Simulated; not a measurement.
# Charge state +1 of H_i (4-fold void) in MgH2 (P4_2/mnm), part 2 of 2

One charge state (+1) of a self-interstitial in MgH2 (P4_2/mnm), run in a cell of 144 host atoms with 1 H put in.

Plane-wave PAW DFT, PBEsol; relaxation and single points of a defect supercell at fixed charge in a uniform background.

So far. Step 2 (Relaxation, PBEsol): Among the atoms that came to bonding distance: H127–H145 0.79 Å (from 1.79).

### 3. Levels and charges at this geometry

Level of this step: plane-wave PAW DFT, PBEsol; single point of a charged defect supercell on the structure relaxed with PBEsol.

This run also reports how far each state near the gap is spread.

Contents of qp1.point/input.yaml:

```yaml
crystal:
  checkpoint: "../qp1.relax_smeared.run"
  host: checkpoint
total_charge: 1
basis:
  ecutwfc: 420
  xc_grid: 2
hamiltonian:
  xc: pbesol
kpoints:
  mp_grid: { grid: [1, 1, 1] }
scf:
  occupations: { method: fermi_dirac, width: 0.01 }
  max_iter: 80
output:
  forces: true
  eigenvalues: true
  charged_corrections:
    epsilon: [4.16, 4.16, 4.21]
    static_epsilon: [11.89, 11.89, 8.5]
    defect_position: [0.6875, 0.625, 0.3125]
  eigenstates: { localisation: true }
  populations: true
  band_densities: [{ bands: [v1, v1] }, { bands: [c1, c1] }]
  write_density: true
  write_potential: true
  volumetric_format: npy
  elf: true
checkpoint:
  read: "../qp1.relax_smeared.run"
  write: "../qp1.point.run"
  compress: false
  write_wavefunctions: false
  write_every: 100000
```

Launch:

```console
$ dft run input.yaml --threads 4 --pin off --max-ram 7536MiB --backend cpu --events-out ev --progress --plain --runs-dir out
```

Numbers of over 12 decimals in the logs are rounded to 6 here.

What it wrote:

```text
[...]
crystal.checkpoint: the structure is that of <dir>, a `relax` run, at its step 14: its result, under pbesol at a charge of 1 e; 145 atoms read, 0 with a starting moment; crystal.structure_sha256 for this input is
[...]
Crystal: 145 atoms, lattice volume = 1446.977 Å³
Basis set: ecut = 420 eV, 28237 PW (Γ), exchange–correlation on 150×240×180 points (8 copies of the dense FFT grid, shifted against one another)
Bands: 433, of which v1, the nominal top of the filled ones, is band 288 counted from 1 (287 counted from 0)
Symmetry: 1 space group operations
[...]
k-points: 1
[...]
SCF iter   1: F=—  HF=-93325.796605 eV  |F-HF|=—  |Δ(HF+E_count)|=         —  Δρ=4.63e-7  dr2=3.30e-9  ethr=1.81e-12  ⟨swp⟩=4.0  Hψ=1006  notcnv=0
[...]
SCF iter   2: F=-93325.796605 eV  HF=-93325.796605 eV  |F-HF|=7.28e-10  |Δ(HF+E_count)|=  7.42e-10  Δρ=2.62e-7  dr2=1.17e-9  ethr=1.00e-12  ⟨swp⟩=6.0  Hψ=1398  notcnv=0
SCF 1 converged in 2 iterations: F = -93325.796605 eV  dr2 = 1.17e-9
[...]
SCF converged after 2 iterations
Free energy (F): -93325.796605 eV
[...]
Internal energy: -93325.796605 eV  (E = F + TS)
E sigma→0 (E₀):  -93325.796605 eV
Fermi energy:    3.828569 eV
[...]
--- Forces (eV/Å), atoms counted from 1 ---
  atom   1  Mg    -0.00028877    -0.00066962     0.00085070
  atom   2  Mg     0.00198675    -0.00139509     0.00206703
  [... 54 atoms left out ...]
  atom  57  H     -0.00025988    -0.00027962     0.00166410
  [... 40 atoms left out ...]
  atom  98  Mg    -0.00127725     0.00040877    -0.00013729
  [... 1 atom left out ...]
  atom 100  Mg     0.00087679    -0.00011896     0.00126354
  [... 5 atoms left out ...]
  atom 106  H     -0.00002675    -0.00031200    -0.00122654
  [... 1 atom left out ...]
  atom 108  H     -0.00016187    -0.00072637     0.00037858
  [... 12 atoms left out ...]
  atom 121  Mg     0.00003938     0.00280587    -0.00233114
  [... 3 atoms left out ...]
  atom 125  H     -0.00067684    -0.00008185     0.00037334
  [... 1 atom left out ...]
  atom 127  H     -0.00037778    -0.00175501     0.00032398
  [... 7 atoms left out ...]
  atom 135  Mg    -0.00263271     0.00258092    -0.00108745
  [... 9 atoms left out ...]
  atom 145  H      0.00342947     0.00225926     0.00055639
  max |Σ_I F_I| component: 4.56e-6 eV/Å
[...]
F Makov-Payne    = n/a  (the rows are of the electrons' constant alone; dft place-levels tells what screens the charge)
[...]
--- Band table (eV) ---
[...]
--- Löwdin populations: 145 sites ---
  site symbol       q [e]
     0     Mg      8.5619
     1     Mg      8.5616
  [... 54 atoms left out ...]
    56      H      1.6703
  [... 40 atoms left out ...]
    97     Mg      8.5678
  [... 1 atom left out ...]
    99     Mg      8.5646
  [... 5 atoms left out ...]
   105      H      1.6704
  [... 1 atom left out ...]
   107      H      1.6741
  [... 12 atoms left out ...]
   120     Mg      8.5674
  [... 3 atoms left out ...]
   124      H      1.6647
  [... 1 atom left out ...]
   126      H      1.0161
  [... 7 atoms left out ...]
   134     Mg      8.5761
  [... 9 atoms left out ...]
   144      H      1.0173
  spilling = 0.007062 (of n_electrons = 576.000000)
--- Band densities, each state counted as filled ---
  window                                       electrons  max residual (eV)  cut levels
  bands: [v1, v1]                               2.000000             2.0e-9           0
  bands: [c1, c1]                               2.000000             4.9e-6           1
```

Wall time 5.8 s (4 threads of Intel Xeon 6975P-C (Granite Rapids), shared host); peak memory 2 GiB; 20 s of CPU time.

From eigenstates.tsv, first k-point; energies on the run's zero. The participation number counts the atoms that a state is spread over, of 145; bands count from 0.

```
spin  band  energy (eV)  occupation  participation  largest share on  share
both   282        1.725        2.00           38.6               H20   0.06
both   283        1.730        2.00           56.3               H17   0.05
both   284        1.743        2.00           39.5               H90   0.08
both   285        1.759        2.00           39.3               H94   0.05
both   286        1.967        2.00           68.1               H20   0.03
both   287        2.006        2.00           72.7               H36   0.03
both   288        5.658        0.00          116.6             Mg124   0.02
both   289        5.659        0.00          116.3              Mg98   0.02
both   290        5.781        0.00           88.7              H145   0.05
both   291        5.865        0.00          128.1                H7   0.01
both   292        6.269        0.00           77.8              H127   0.05
```

Under PBEsol at the zone centre alone, the highest filled state is spread over 73 of 145 atoms, and the lowest empty one, 3.65 eV above it, is spread over 117 of 145 atoms.

Valence electrons by atom (Löwdin), nearest atoms first, with the excess over far atoms of the same element, which can also hold differences between inequivalent host sites (the log counts sites from 0):

```
 atom  distance from the centre (Å)  electrons  excess
 H145                          1.42      1.017  -0.656
 H106                          1.71      1.670  -0.003
 H125                          1.75      1.665  -0.008
 H108                          1.78      1.674   0.001
 H127                          2.13      1.016  -0.657
Mg100                          2.37      8.565   0.003
Mg121                          2.39      8.567   0.006
 Mg98                          2.62      8.568   0.006
```

Smooth density of the highest filled band in the bc plane at fractional x = 0.687, through the centre, with atoms of H and Mg within 0.45 Å of it.

Ten steps, logarithmic in the rise over the least value, from '0' (0.00 × 1e-2 Å⁻³) to '9' (2.43 × 1e-2 Å⁻³), each cell a mean:
```
54323455420145553101333210000000135665411356
87533345531146887520234320001111013566520367
99753223431025899752023321000122110245531147
67763100110003578864201222100012222112321014
34543022221111245654211233210000112221011001
01233112334332111232111234432000000111000100
00123310234554320000001234554310122210000111
10023443113456542001222334566531134553210111
10013455410235554201234333455653125666421111
00002355531012333301233332233443114566531000
00001344431001111101222221111110024555421000
11112344320022211001222110000000135654310122
54222344320145553101233210000000135776411355
87532244420146887520134321000000024677531368
99752112321025899752013331000000001456541147
67753000000002478764201232100000000023432014
34543022221100134554211233321000000011122101
01232112334321001222111134442100111002101100
00122210234554310000001134555410133331000111
10012332113455531001222224566541135665311111
10012455310234543101233222345553135777532111
00001345431012222201223221122333114666542100
00012344421001110001222111000110024555431000
21123444320022210002222110000000134554310122
```
Columns run along b (16.2 Å), rows up along c (12.7 Å). Atoms in or near the plane, at fractional coordinates: H at (0.02, 0.37), H at (0.02, 0.88), H at (0.35, 0.38), H at (0.35, 0.87), Mg at (0.86, 0.24), H at (0.68, 0.41), H at (0.69, 0.88), H at (0.68, 0.34).

Smooth density of the lowest empty band in the bc plane at fractional x = 0.687, through the centre, with atoms of H and Mg within 0.45 Å of it.

Ten steps, logarithmic in the rise over the least value, from '0' (0.04 × 1e-3 Å⁻³) to '9' (5.76 × 1e-3 Å⁻³), each cell a mean:
```
24677776566776434567765567776435778766677765
32567775335677632466664346777634677775356776
32567776522456542466766413566642578887413555
22567777764223323567677652123433577788753123
23567766777520134677666776411234677678886411
45567776788754456677777788654456677777888653
66777777788876667888888888876667778888888876
77777777778777778888887778877777888888888777
77777765556666788888876556667787777776666666
67766775312334678777886412235678766764223345
56776676543310368887787643212578877776542102
35777776666553246888887766654467888777766531
24567765566766435788887667777557888766777764
33567765235676533678876446787767888763467776
42567776522456542567887513567767899886335565
23567777764223332467778763134557899998764333
24567767777520123466667886422457899988887520
45667777788753345566666788754567889988888764
67777777788876666666777788876677888898889987
88888777777777777777766777777788888778888888
88888765455556777777765455666787788754677777
78876775312223577666765201234677767764234445
57887676544320257776676543211467776777654312
35788777666654235777776666653357888777776641
```
Columns run along b (16.2 Å), rows up along c (12.7 Å). Atoms in or near the plane, at fractional coordinates: H at (0.02, 0.37), H at (0.02, 0.88), H at (0.35, 0.38), H at (0.35, 0.87), Mg at (0.86, 0.24), H at (0.68, 0.41), H at (0.69, 0.88), H at (0.68, 0.34).

ELF in the bc plane at fractional x = 0.687, through the centre, with atoms of H and Mg within 0.45 Å of it. It is the smooth field of the valence electrons, not physical close to the nuclei.

Values in units of 1e-1, 13 rows by 16 columns, each cell a mean:
```
6.5 3.2 9.3 4.8 4.6 7.8 2.6 8.4 7.0 2.6 8.8 4.2 5.9 9.0 2.5 7.7
9.9 4.0 4.3 7.3 2.7 9.4 7.0 2.5 7.4 2.4 7.8 9.4 2.0 6.1 4.6 4.9
3.6 2.6 2.2 1.2 0.7 2.6 4.6 1.5 1.6 0.9 1.3 4.9 1.5 2.4 0.9 0.7
1.3 2.4 3.0 0.9 4.8 2.6 0.9 2.9 1.2 3.5 4.5 0.7 3.3 2.2 1.6 6.1
2.8 2.5 9.0 4.9 3.9 5.1 1.2 6.8 7.3 2.6 7.0 1.3 4.6 8.9 2.6 6.4
1.1 2.1 3.5 6.2 0.7 1.3 1.6 2.1 7.2 2.3 1.3 1.1 1.9 5.7 4.1 0.8
2.1 2.7 5.8 2.3 3.1 3.9 1.1 4.8 4.0 1.0 4.3 1.3 4.6 4.8 1.3 4.3
9.2 3.1 8.3 6.9 4.3 9.8 5.2 5.5 9.2 2.4 9.1 6.7 4.3 9.5 3.7 7.6
8.2 3.8 1.6 3.4 1.0 6.2 6.9 1.0 3.2 1.7 4.1 7.5 0.9 2.6 2.7 2.2
1.0 1.3 1.9 1.0 2.6 0.9 1.4 1.4 1.8 2.0 1.6 0.9 1.3 2.8 1.6 1.6
2.7 2.9 7.0 1.9 6.3 4.5 1.3 7.3 3.4 3.6 7.5 1.0 6.4 5.9 1.0 6.3
2.6 2.1 6.8 7.5 1.6 3.0 2.4 4.5 9.0 2.0 3.8 1.6 2.8 8.7 4.3 2.4
0.7 1.2 1.8 3.5 1.0 0.7 0.9 1.7 3.2 1.4 1.0 0.6 1.6 2.6 1.9 1.2
```
Columns run along b (16.2 Å), rows up along c (12.7 Å). Atoms in or near the plane, at fractional coordinates: H at (0.02, 0.37), H at (0.02, 0.88), H at (0.35, 0.38), H at (0.35, 0.87), Mg at (0.86, 0.24), H at (0.68, 0.41), H at (0.69, 0.88), H at (0.68, 0.34).

From the caveats of place-levels on the PBEsol run of this state at the zone centre alone, each cut to its opening words:

- charge +1: it parts from the run at its places by a charge that spreads by about 3.6 Å along one vector (1.5 Å or more is wide), by its potential at epsilon [4.16, 4.16, [...]
- charge +1: its only k-point is the zone centre, where a defect's energies can be off by tenths of an eV or more
- charge +1: its displacements don't fall off away from the defect: farther atoms stand 0.03 Å off the host's places

### 4. Results

* charge: +1
* total moment: none, the run has no spin polarisation
* energy gained in the first finished relaxation of this state as set up: 2.97 eV, from the start as set up
* largest displacement from the places given at the start: 1.42 Å
* neighbours of H145: H 0.79, Mg 2.25, Mg 2.36, Mg 2.37, H 2.44, H 2.46, H 2.46, H 2.46 Å
* highest filled state at the first k-point: spread over 73 of 145 atoms
* lowest empty state at the first k-point: 3.65 eV above it, spread over 117 of 145 atoms

**Reading.** At charge +1 the cell relaxes by 2.97 eV from its start (a figure that depends in part on that start) in its first finished relaxation; after the last one (PBEsol) atoms stand up to 1.42 Å from the places given at the start; at the first k-point the highest filled state is spread over 73 of 145 atoms and the lowest empty one lies 3.65 eV above it. place-levels (PBEsol) holds charge +1 at 0 μB. The energy fell by 2.974 eV from the randomly displaced start; against the sites as typed, H145 ends farthest off, by 1.42 Å, once the mean shift is taken out. H145 ends 1.42 Å from where it was put, so the defect's name tells the start alone. Against a neutral run at the same places, place-levels reads the difference in charge as wide (3.60 Å where it is widest against the cell, wide from 1.51 Å); the carrier so read can be that of either run. What this leaves open: sampling at the zone centre alone can move energies of charged and open-shell states by tenths of an eV or more in cells of this size; PBEsol makes the gap too small and tends to spread out bound carriers.

[Logs are printed without paths, hosts, clocks, repeated set-up lines and the standing remarks that a program may print on its own settings, such as how far it seeks lower states.]

[Hosts, paths, dates, database ids (printed as entryN), source tags and the programs' standing remarks are cut or masked in the printed files.]

[A defect's name tells the site on which it was built; relaxed atoms can leave that site.]

[For some hosts the program warned that the k-mesh of the response run may be too coarse for force constants and the static dielectric constant; such warnings are not shown here.]
